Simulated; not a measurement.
# Mn3AgN: which magnetic order is lowest

Wanted: the moments of Mn3AgN and the energy of each order that was tried.

Main program and level: unnamed code; PBEsol; plane-wave spin-polarised DFT, collinear, PAW, self-consistent single point; PAW set soft_1.

### 1. Starting point

It takes space group Pm-3m (No. 221, cubic). Conventional cell: a = 4.020 Å, b = 4.020 Å, c = 4.020 Å, α = 90.00°, β = 90.00°, γ = 90.00°. Mn has 2 N at 2.01 Å nearest. Ag has 12 Mn at 2.84 Å nearest. Nearest to N lie 6 Mn at 2.01 Å. Farther neighbours and most contacts between anions are not listed.

### 2. Start 1: ferro +++

The first start has every moment pointing the same way.

input.yaml reads:

```yaml
crystal:
  lattice:
    - [4.0195, 0.0, 0.0]
    - [0.0, 4.0195, 0.0]
    - [0.0, 0.0, 4.0195]
  atoms:
    - { symbol: Mn, position: [0.0, 0.5, 0.5], spin: 3.5 }
    - { symbol: Mn, position: [0.5, 0.0, 0.5], spin: 3.5 }
    - { symbol: Mn, position: [0.5, 0.5, 0.0], spin: 3.5 }
    - { symbol: Ag, position: [0.0, 0.0, 0.0] }
    - { symbol: "N", position: [0.5, 0.5, 0.5] }
magnetization:
  spin_polarized: true
kpoints:
  mp_grid: { grid: [10, 10, 10] }
hamiltonian:
  xc: pbesol
  pseudopotentials: { kind: paw, paw: { folder: soft_1 }, xc_functional: pbe }
scf:
  occupations: { method: fermi_dirac, width: 0.1 }
  lower_state_search: "off"
checkpoint:
  write: ground.run
  compress: false
  write_wavefunctions: false
  write_every: 100000
```

The run is started by

```bash
dft run input.yaml --threads 4 --pin off --max-ram 8192MiB --backend cpu --events-out ev --progress --plain --runs-dir out
```

Numbers of over 12 decimals in the logs are rounded to 6 here.

Log:

```text
Engine: dft, aarch64-unknown-linux-gnu
Pseudopotentials: kind: paw
Pseudopotential: Mn, paw, valence charge 15, recommended cutoff 420 eV (normal), soft_1/Mn.paw
Pseudopotential: Ag, paw, valence charge 19, recommended cutoff 420 eV (normal), soft_1/Ag.paw
Pseudopotential: N, paw, valence charge 5, recommended cutoff 420 eV (normal), soft_1/N.paw
Functional definition: PBEsol
  exchange = pbesol_x
  correlation = pbesol_c
Crystal: 5 atoms, lattice volume = 64.941 Å³
Basis set: ecut = 420 eV, 1309 PW (Γ)
Bands: 48, of which v1, the nominal top of the filled ones, is band 35 counted from 1 (34 counted from 0)
Symmetry: 48 space group operations
Space group: Pm-3m (ITA 221), of the structure as read, at distance tolerance 4.0e-5 Å
Magnetic group: BNS 221.92 (UNI 1594), of the structure as read, at distance tolerance 4.0e-5 Å
k-points: 56 of 1000
Non-local potential: Mn, projectors of the file, l = 0: 3, l = 1: 2, l = 2: 3, l = 3: 1
Non-local potential: Ag, projectors of the file, l = 0: 3, l = 1: 2, l = 2: 2, l = 3: 1
Non-local potential: N, projectors of the file, l = 0: 2, l = 1: 2, l = 2: 1
PAW form: soft (Blöchl's): semilocal exchange-correlation on the pseudo side does not see the compensation charge
PAW frozen core: Mn, regenerated for the run's functional, and the local potential with it (the file was generated under x = pbe(κ = 0.804, μ = 0.219515), c = pbe(β = 0.066725))
PAW frozen core: Ag, regenerated for the run's functional, and the local potential with it (the file was generated under x = pbe(κ = 0.804, μ = 0.219515), c = pbe(β = 0.066725))
PAW frozen core: N, regenerated for the run's functional, and the local potential with it (the file was generated under x = pbe(κ = 0.804, μ = 0.219515), c = pbe(β = 0.066725))
PAW one-centre angular grid: Mn, 590 points (default); XC on 64 Gauss nodes
PAW one-centre angular grid: Ag, 590 points (default); XC on 64 Gauss nodes
PAW one-centre angular grid: N, 110 points (default); XC on 64 Gauss nodes
Initial density: superposition of atomic densities (chi_scale 0.1, normalization cell, long waves kept (reshape's long-wave potential 0.02 eV rms))
Starting moments: Σ|m| = 10.5 μB on 3 of 5 sites
Initial wavefunctions: pseudopotential atomic-orbital guess
Functional: x = pbesol(κ = 0.804, μ = 0.123457), c = pbesol(β = 0.046)
SCF iter   1: F=—  HF=-19508.241725 eV  |F-HF|=—  |Δ(HF+E_count)|=         —  Δρ=5.86e-2 (↑5.80e-2 ↓5.86e-2)  dr2=8.72e0  dr2_m=2.14e-1  M=9.844 μB ∫|m|=10.175 μB  β_m=0.30  ethr=3.10e-3  ⟨swp⟩=5.5  Hψ=16741  notcnv=0  defer=35
preconditioner: auto → Kerker (q_TF=auto, 2.756 Å⁻¹)  [metal: Δε(μ)=0.019 eV  Ē_g=8.140 eV  σ=0.100 eV  W_gap=0.05  n_scr=26 (ndim 8)  ℏωp=28.0 eV  f_vac=0.000  D(μ)=3.76/eV (n_scr^D=32)]
spin=Collinear: Kerker preconditioning applied to the charge; magnetization (m = ρ↑ − ρ↓) channel mixes plain (no charge-response kernel on spin).
SCF iter   2: F=—  HF=-19507.327049 eV  |F-HF|=—  |Δ(HF+E_count)|=   9.15e-1  Δρ=2.03e-2 (↑2.03e-2 ↓1.77e-2)  dr2=6.41e-1  dr2_m=8.40e-2  M=9.737 μB ∫|m|=10.165 μB  β_m=0.30  ethr=3.10e-3  ⟨swp⟩=2.4  Hψ=9599  notcnv=0  defer=280
SCF iter   3: F=—  HF=-19507.254153 eV  |F-HF|=—  |Δ(HF+E_count)|=   7.29e-2  Δρ=1.37e-2 (↑1.37e-2 ↓1.04e-2)  dr2=1.63e-1  dr2_m=4.50e-2  M=9.725 μB ∫|m|=10.193 μB  β_m=0.30  ethr=9.29e-4  ⟨swp⟩=2.0  Hψ=6997  notcnv=0  defer=285
SCF iter   4: F=—  HF=-19507.222825 eV  |F-HF|=—  |Δ(HF+E_count)|=   3.13e-2  Δρ=7.55e-3 (↑7.55e-3 ↓6.99e-3)  dr2=1.29e-2  dr2_m=2.45e-2  M=9.727 μB ∫|m|=10.225 μB  β_m=0.30  ethr=2.36e-4  ⟨swp⟩=2.1  Hψ=8112  notcnv=0  defer=274
SCF iter   5: F=—  HF=-19507.241260 eV  |F-HF|=—  |Δ(HF+E_count)|=   1.84e-2  Δρ=5.88e-3 (↑4.27e-3 ↓5.88e-3)  dr2=5.27e-3  dr2_m=1.42e-2  M=9.736 μB ∫|m|=10.253 μB  β_m=0.30  ethr=1.87e-5  ⟨swp⟩=2.0  Hψ=10788  notcnv=0  defer=268
Mixer restart at iter 5: flushing history
spin-set hold released at iteration 5 (the charge has settled, or the pull on large starting moments outlasts its swing): the magnetisation degrees of freedom join the quasi-Newton model from the next iteration; the mixer history was flushed
SCF iter   6: F=—  HF=-19507.248789 eV  |F-HF|=—  |Δ(HF+E_count)|=   7.53e-3  Δρ=4.57e-3 (↑3.21e-3 ↓4.57e-3)  dr2=2.98e-3  dr2_m=8.46e-3  M=9.743 μB ∫|m|=10.273 μB  β_m=0.65  ethr=7.64e-6  ⟨swp⟩=1.1  Hψ=5119  notcnv=0  defer=268
SCF iter   7: F=—  HF=-19507.258022 eV  |F-HF|=—  |Δ(HF+E_count)|=   9.23e-3  Δρ=1.22e-3 (↑1.22e-3 ↓6.43e-4)  dr2=2.33e-4  dr2_m=4.68e-4  M=9.775 μB ∫|m|=10.346 μB  β_m=0.82  ethr=4.31e-6  ⟨swp⟩=2.0  Hψ=8238  notcnv=0  defer=268
SCF iter   8: F=—  HF=-19507.258310 eV  |F-HF|=—  |Δ(HF+E_count)|=   2.88e-4  Δρ=6.16e-4 (↑2.85e-4 ↓6.16e-4)  dr2=3.75e-4  dr2_m=3.03e-5  M=9.784 μB ∫|m|=10.356 μB  β_m=0.77  ethr=3.38e-7  ⟨swp⟩=2.0  Hψ=8536  notcnv=0  defer=268
SCF iter   9: F=—  HF=-19507.258242 eV  |F-HF|=—  |Δ(HF+E_count)|=   6.79e-5  Δρ=2.75e-4 (↑2.75e-4 ↓8.00e-5)  dr2=4.45e-5  dr2_m=1.24e-5  M=9.791 μB ∫|m|=10.366 μB  β_m=0.76  ethr=3.38e-7  ⟨swp⟩=2.0  Hψ=8276  notcnv=0  defer=268
SCF iter  10: F=—  HF=-19507.258228 eV  |F-HF|=—  |Δ(HF+E_count)|=   1.36e-5  Δρ=6.95e-5 (↑2.76e-5 ↓6.95e-5)  dr2=3.08e-6  dr2_m=9.71e-7  M=9.793 μB ∫|m|=10.368 μB  β_m=0.88  ethr=6.45e-8  ⟨swp⟩=2.3  Hψ=7281  notcnv=0  defer=268
SCF iter  11: F=—  HF=-19507.258229 eV  |F-HF|=—  |Δ(HF+E_count)|=   1.18e-6  Δρ=3.20e-5 (↑3.20e-5 ↓3.10e-5)  dr2=2.04e-6  dr2_m=2.34e-8  M=9.794 μB ∫|m|=10.369 μB  β_m=0.93  ethr=4.46e-9  ⟨swp⟩=2.0  Hψ=8214  notcnv=0  defer=268
SCF iter  12: F=—  HF=-19507.258229 eV  |F-HF|=—  |Δ(HF+E_count)|=   3.34e-7  Δρ=6.29e-6 (↑5.00e-6 ↓6.29e-6)  dr2=1.13e-7  dr2_m=2.10e-9  M=9.794 μB ∫|m|=10.369 μB  β_m=0.86  ethr=2.96e-9  ⟨swp⟩=2.2  Hψ=6970  notcnv=0  defer=268
SCF iter  13: F=-19507.258229 eV  HF=-19507.258229 eV  |F-HF|=4.34e-9  |Δ(HF+E_count)|=   1.56e-8  Δρ=3.15e-6 (↑3.15e-6 ↓2.00e-6)  dr2=9.07e-9  dr2_m=9.17e-10  M=9.794 μB ∫|m|=10.369 μB  ethr=1.45e-10  ⟨swp⟩=2.0  Hψ=9704  notcnv=0
SCF 1 converged in 13 iterations: F = -19507.258229 eV  dr2 = 9.07e-9
  greatest PAW one-centre occupation: 1.002 electrons in one spin orbital (limit 2), on the Ag atom at site 3 (counted from 0), in its partial waves of l = 0
SCF converged after 13 iterations
Magnetization: 9.7942 μB (39.3971 up, 29.6029 down)
Absolute magnetization: 10.3721 μB (∫|ρ↑−ρ↓|, with the PAW one-centre terms)
Spin contamination: 0.1968 ħ² per cell (⟨S²⟩ above its minimum at these occupations)
Per-site moments (μB) at R_I (Å): [(2.870435, 0.829022), (2.870435, 0.829022), (2.870435, 0.829022), (0.060958, 1.172414), (-0.082968, 0.829022)]
Free energy (F): -19507.258229 eV
Harris-Foulkes:  -19507.258229 eV  (|F-HF|=4.34e-9)
Internal energy: -19507.160420 eV  (E = F + TS)
E sigma→0 (E₀):  -19507.209325 eV
Entropy (-TS):   -0.097809 eV (-19.562 meV/atom)
Fermi energy:    15.499999 eV
--- Per-component energies (eV) ---
  E_band       = -932.666859
  E_kinetic    = 1540.666360
  E_local      = -8577.829735  (includes V_loc(G=0)·N_el)
  E_nonlocal   = 1456.715583
  E_hartree    = 3453.131236
  E_xc         = -538.739932
  E_vxc        = -688.909656  (∫ρ·V_xc dr)
  E_paw        = -7906.579726  (= ΣΔE_a)
  E_vpaw       = -1569.570476  (= ΣTr[D̂ρ^β])
  E_aug_tail   = 0.001526  (compensation charges beyond the density's cutoff)
  E_ewald      = -8935.385523
  E_core_change = 0.859791  (= ΣΔE_core)
  E_smearing   = -0.097809  (= −TS)
  E_closure    = -0.000000  (closes the sum)
  Σ components = -19507.258229   (vs F -19507.258229, Δ=0.00e0)
```

It took 6.4 s on 4 threads of Arm Neoverse V1, shared host; peak memory 0.55 GiB.

Site moment by atom:

```tsv
atom	site moment (μB)
Mn1	2.87
Mn2	2.87
Mn3	2.87
Ag4	0.06
N5	-0.08
```

The run ends ferromagnetic, with moments up to 2.87 μB.

### 3. Run 2 (ferri ++−)

Now an order with opposed moments, at the same cutoff and smearing.

input.yaml, as its differences from that of step 2:

```diff
@@ -8,3 +8,3 @@
     - { symbol: Mn, position: [0.5, 0.0, 0.5], spin: 3.5 }
-    - { symbol: Mn, position: [0.5, 0.5, 0.0], spin: 3.5 }
+    - { symbol: Mn, position: [0.5, 0.5, 0.0], spin: -3.5 }
     - { symbol: Ag, position: [0.0, 0.0, 0.0] }
```

Log:

```text
[...]
Crystal: 5 atoms, lattice volume = 64.941 Å³
Basis set: ecut = 420 eV, 1309 PW (Γ)
Bands: 48, of which v1, the nominal top of the filled ones, is band 35 counted from 1 (34 counted from 0)
Symmetry: 16 space group operations
[...]
k-points: 126 of 1000
[...]
Starting moments: Σ|m| = 10.5 μB on 3 of 5 sites
[...]
SCF iter   1: F=—  HF=-19508.302484 eV  |F-HF|=—  |Δ(HF+E_count)|=         —  Δρ=5.80e-2 (↑5.30e-2 ↓5.80e-2)  dr2=8.55e0  dr2_m=1.38e-1  M=3.056 μB ∫|m|=10.021 μB  β_m=0.30  ethr=3.10e-3  ⟨swp⟩=5.1  Hψ=37587  notcnv=0  defer=177
[...]
SCF iter  14: F=-19507.343162 eV  HF=-19507.343162 eV  |F-HF|=1.80e-8  |Δ(HF+E_count)|=   1.91e-8  Δρ=5.19e-6 (↑5.19e-6 ↓3.08e-6)  dr2=2.47e-8  dr2_m=4.74e-9  M=3.160 μB ∫|m|=10.230 μB  ethr=1.45e-10  ⟨swp⟩=2.0  Hψ=21855  notcnv=0
SCF 1 converged in 14 iterations: F = -19507.343162 eV  dr2 = 2.47e-8
[...]
SCF converged after 14 iterations
Magnetization: 3.1602 μB (36.0801 up, 32.9199 down)
Absolute magnetization: 10.2378 μB (∫|ρ↑−ρ↓|, with the PAW one-centre terms)
[...]
Per-site moments (μB) at R_I (Å): [(2.815528, 0.829022), (2.815528, 0.829022), (-2.873785, 0.829022), (0.013638, 1.172414), (-0.015635, 0.829022)]
Free energy (F): -19507.343162 eV
[...]
Internal energy: -19507.193037 eV  (E = F + TS)
E sigma→0 (E₀):  -19507.268100 eV
Entropy (-TS):   -0.150125 eV (-30.025 meV/atom)
Fermi energy:    15.684052 eV
[...]
```

The job ended after 15 s (4 threads; peak memory 0.79 GiB; 56 s of CPU time).

Site moment by atom:

```tsv
atom	site moment (μB)
Mn1	2.82
Mn2	2.82
Mn3	-2.87
Ag4	0.01
N5	-0.02
```

The run ends ferrimagnetic, with moments up to 2.87 μB, 17.0 meV an atom below the first run in free energy.

### 4. Start 3: antiferro q=(0,1/2,1/2) +−+−+−

Wavevectors q are in fractions of the reciprocal vectors of the first cell as typed.

The cell is doubled to 10 atoms to hold this order.

input.yaml, the sections that differ from step 3:

```yaml
crystal:
  lattice:
    - [4.0195, 0.0, 0.0]
    - [0.0, 8.039, 0.0]
    - [0.0, 4.0195, 4.0195]
  atoms:
    - { symbol: Mn, position: [0.0, 0.0, 0.5], spin: 3.5 }
    - { symbol: Mn, position: [0.0, 0.5, 0.5], spin: -3.5 }
    - { symbol: Mn, position: [0.5, 0.75, 0.5], spin: 3.5 }
    - { symbol: Mn, position: [0.5, 0.25, 0.5], spin: -3.5 }
    - { symbol: Mn, position: [0.5, 0.25, 0.0], spin: 3.5 }
    - { symbol: Mn, position: [0.5, 0.75, 0.0], spin: -3.5 }
    - { symbol: Ag, position: [0.0, 0.0, 0.0] }
    - { symbol: Ag, position: [0.0, 0.5, 0.0] }
    - { symbol: "N", position: [0.5, 0.0, 0.5] }
    - { symbol: "N", position: [0.5, 0.5, 0.5] }
kpoints:
  mp_grid: { grid: [10, 5, 10] }
# magnetization, hamiltonian, scf, checkpoint: as in step 3
```

Log:

```text
[...]
Crystal: 10 atoms, lattice volume = 129.881 Å³
Basis set: ecut = 420 eV, 2569 PW (Γ)
Bands: 96, of which v1, the nominal top of the filled ones, is band 69 counted from 1 (68 counted from 0)
Symmetry: 4 space group operations
[...]
k-points: 108 of 500 (time reversal used)
[...]
Starting moments: Σ|m| = 21 μB on 6 of 10 sites
[...]
Per-site moments (μB) at R_I (Å): [(2.891549, 0.829022), (-2.891549, 0.829022), (2.644318, 0.829022), (-2.644318, 0.829022), (2.644318, 0.829022), (-2.644318, 0.829022), (-0.00603286, 1.172414), (0.00603286, 1.172414), (-0.018902, 0.829022), (0.018902, 0.829022)]
Free energy (F): -39014.603080 eV
[...]
Internal energy: -39014.268438 eV  (E = F + TS)
E sigma→0 (E₀):  -39014.435759 eV
Entropy (-TS):   -0.334641 eV (-33.464 meV/atom)
Fermi energy:    15.639261 eV
[...]
[key lines of the parts left out:]
SCF converged after 15 iterations
Magnetization: 0.0000 μB (69.0000 up, 69.0000 down)
```

It took 60 s on 4 threads; peak memory 1.7 GiB.

Site moment by atom:

```tsv
atom	site moment (μB)
Mn1	2.89
Mn2	-2.89
Mn3	2.64
Mn4	-2.64
Mn5	2.64
Mn6	-2.64
Ag7	-0.01
Ag8	0.01
N9	-0.02
N10	0.02
```

The run ends antiferromagnetic, with moments up to 2.89 μB, 8.66 meV an atom below the first run in free energy.

### 5. Order 4, typed as antiferro q=(0,0,1/2) +−+−+−

The density is converged from the given moments; the state reached depends on that start.

This order needs a doubled cell of 10 atoms.

This run holds the same structure in another cell (b 8.039 → 4.019 Å, c 5.684 → 8.039 Å, α 45.0 → 90.0°).

input.yaml, the sections that differ from step 4:

```yaml
crystal:
  lattice:
    - [4.0195, 0.0, 0.0]
    - [0.0, 4.0195, 0.0]
    - [0.0, 0.0, 8.039]
  atoms:
    - { symbol: Mn, position: [0.0, 0.5, 0.25], spin: 3.5 }
    - { symbol: Mn, position: [0.0, 0.5, 0.75], spin: -3.5 }
    - { symbol: Mn, position: [0.5, 0.0, 0.25], spin: 3.5 }
    - { symbol: Mn, position: [0.5, 0.0, 0.75], spin: -3.5 }
    - { symbol: Mn, position: [0.5, 0.5, 0.0], spin: 3.5 }
    - { symbol: Mn, position: [0.5, 0.5, 0.5], spin: -3.5 }
    - { symbol: Ag, position: [0.0, 0.0, 0.0] }
    - { symbol: Ag, position: [0.0, 0.0, 0.5] }
    - { symbol: "N", position: [0.5, 0.5, 0.25] }
    - { symbol: "N", position: [0.5, 0.5, 0.75] }
kpoints:
  mp_grid: { grid: [10, 10, 5] }
# magnetization, hamiltonian, scf, checkpoint: as in step 4
```

Log:

```text
[...]
Crystal: 10 atoms, lattice volume = 129.881 Å³
Basis set: ecut = 420 eV, 2547 PW (Γ)
Bands: 96, of which v1, the nominal top of the filled ones, is band 69 counted from 1 (68 counted from 0)
Symmetry: 8 space group operations
[...]
k-points: 63 of 500 (time reversal used)
[...]
Starting moments: Σ|m| = 21 μB on 6 of 10 sites
[...]
Per-site moments (μB) at R_I (Å): [(2.906565, 0.829022), (-2.906565, 0.829022), (2.906565, 0.829022), (-2.906565, 0.829022), (2.678266, 0.829022), (-2.678266, 0.829022), (0.010045, 1.172414), (-0.010045, 1.172414), (-0.047015, 0.829022), (0.047015, 0.829022)]
Free energy (F): -39014.602984 eV
[...]
Internal energy: -39014.367521 eV  (E = F + TS)
E sigma→0 (E₀):  -39014.485253 eV
Entropy (-TS):   -0.235463 eV (-23.546 meV/atom)
Fermi energy:    15.641662 eV
[...]
[key lines of the parts left out:]
SCF converged after 15 iterations
Magnetization: 0.0000 μB (69.0000 up, 69.0000 down)
```

Run time: 33 s. Hardware: 4 threads; peak memory 1.2 GiB; 2.2 min of CPU time.

The run ends antiferromagnetic, with moments up to 2.91 μB, 8.65 meV an atom below the first run in free energy.

### 6. Order 5, typed as antiferro q=(1/2,1/2,1/2) +−+−+−

A self-consistent run from these starting moments shows which magnetic state they lead to.

The cell is doubled to 10 atoms to hold this order.

This run holds the same structure in another cell (a 4.019 → 8.039 Å, b 4.019 → 5.684 Å, c 8.039 → 5.684 Å, α 90.0 → 60.0°, β 90.0 → 45.0°, γ 90.0 → 45.0°).

input.yaml, the sections that differ from step 5:

```yaml
crystal:
  lattice:
    - [8.039, 0.0, 0.0]
    - [4.0195, 4.0195, 0.0]
    - [4.0195, 0.0, 4.0195]
  atoms:
    - { symbol: Mn, position: [0.5, 0.5, 0.5], spin: 3.5 }
    - { symbol: Mn, position: [0.0, 0.5, 0.5], spin: -3.5 }
    - { symbol: Mn, position: [0.0, 0.0, 0.5], spin: 3.5 }
    - { symbol: Mn, position: [0.5, 0.0, 0.5], spin: -3.5 }
    - { symbol: Mn, position: [0.0, 0.5, 0.0], spin: 3.5 }
    - { symbol: Mn, position: [0.5, 0.5, 0.0], spin: -3.5 }
    - { symbol: Ag, position: [0.0, 0.0, 0.0] }
    - { symbol: Ag, position: [0.5, 0.0, 0.0] }
    - { symbol: "N", position: [0.75, 0.5, 0.5] }
    - { symbol: "N", position: [0.25, 0.5, 0.5] }
kpoints:
  mp_grid: { grid: [5, 10, 10] }
# magnetization, hamiltonian, scf, checkpoint: as in step 5
```

Log:

```text
[...]
Crystal: 10 atoms, lattice volume = 129.881 Å³
Basis set: ecut = 420 eV, 2637 PW (Γ)
Bands: 96, of which v1, the nominal top of the filled ones, is band 69 counted from 1 (68 counted from 0)
Symmetry: 12 space group operations
[...]
k-points: 58 of 500
[...]
Starting moments: Σ|m| = 21 μB on 6 of 10 sites
[...]
Free energy (F): -39014.223703 eV
[...]
Internal energy: -39013.814881 eV  (E = F + TS)
E sigma→0 (E₀):  -39014.019292 eV
Entropy (-TS):   -0.408821 eV (-40.882 meV/atom)
Fermi energy:    15.551767 eV
[...]
[key lines of the parts left out:]
SCF converged after 12 iterations
Magnetization: 0.0000 μB (69.0000 up, 69.0000 down)
```

The job ended after 14 s (4 threads; peak memory 1.2 GiB; 54 s of CPU time).

The run ends antiferromagnetic, with moments up to 2.69 μB, 29.3 meV an atom above the first run in free energy.

### 7. Ranking

Lowest of the starts tried; no proof of the ground state. Ranking, by row:

```tsv
typed order	final state	order kept	energy over the lowest (meV an atom)	energy (meV a magnetic atom)	largest moment (μB)	net moment (μB a cell)	atoms
ferri ++-	ferrimagnetic	yes	0	0	2.874	3.16	5
antiferro q=(0,1/2,1/2) +-+-+-	antiferromagnetic	yes	8.324	13.87	2.892	0	10
antiferro q=(0,0,1/2) +-+-+-	antiferromagnetic	yes	8.334	13.89	2.907	0	10
ferro +++	ferromagnetic	yes	16.99	28.31	2.87	9.794	5
antiferro q=(1/2,1/2,1/2) +-+-+-	antiferromagnetic	yes	46.26	77.1	2.69	0	10
```

### 8. Do the couplings give these energies?

Couplings from a run on the lowest state (constrained moments), for some of the shells:

```tsv
pair	distance (Å)	mean J (meV)	range within the shell (meV)
Mn–Mn	2.84	-2.08	15
Mn–Mn	4.02	-0.0483	9.7
Mn–Mn	4.92	2.05	2.3
Mn–Mn	5.68	0.930	9.4
Mn–Mn	6.36	0.215	5.0
Mn–Mn	6.96	0.452	0.33
Mn–Mn	7.52	-0.681	0.23
Mn–Mn	8.04	0.938	2.1
```

With E = −Σ J e·e over ordered pairs, summed pair by pair out to 8.53 Å, the orders cost (meV a magnetic atom):

```tsv
typed order	self-consistent	from the couplings
ferri ++-	0.0	0.0
antiferro q=(0,1/2,1/2) +-+-+-	13.9	-80.2
antiferro q=(0,0,1/2) +-+-+-	13.9	-13.8
ferro +++	28.3	-91.0
antiferro q=(1/2,1/2,1/2) +-+-+-	77.1	-87.4
```

### 9. What came out

| Quantity | Value |
| --- | --- |
| lowest state found | ferrimagnetic (typed ferri ++−) |
| largest site moment in that state | 2.87 μB |
| net moment a cell in that state | 3.16 μB |
| next state | antiferromagnetic, 13.9 meV a magnetic atom higher |

What this shows: Of the runs that finished, the ferrimagnetic state from the start «ferri ++−» lies lowest, with moments up to 2.87 μB, 14 meV a magnetic atom below the next, an antiferromagnetic state. A coupling run on the lowest state with moments reads a negative rotation (-554 meV a cell at q = (0.00, 0.00, 0.00) of its cell, a point of a coarse mesh), so another order, collinear or not, may lie lower; for orders in the ranking the self-consistent energies outweigh this reading. The couplings rank the orders otherwise than the self-consistent runs; why was not tested. These are free energies at a smearing of 0.1 eV.

Caveats: Only free energies at a smearing of 0.1 eV are compared; with states at the Fermi level the differences shift at zero width. Only the starts of this study were tried; further patterns, canted and longer-period orders are not in the ranking. The cell is a database entry; whether it is the phase that this substance takes at low temperature was not checked, so the results belong to this structure alone. The program's own search for lower states was off in the run that this rests on.

[Logs and program files are shortened in this print: banners, set-up blocks, solver, clock and traceback lines can be left out without a mark of their own.]

[Logs are printed without paths, hosts, clocks, repeated set-up lines and the standing remarks that a program may print on its own settings, such as how far it seeks lower states.]

[Hosts, paths, dates, database ids (printed as entryN), source tags and the programs' standing remarks are cut or masked in the printed files.]

[Where a cell is said to come from a database of computed structures, the database is the Materials Project.]
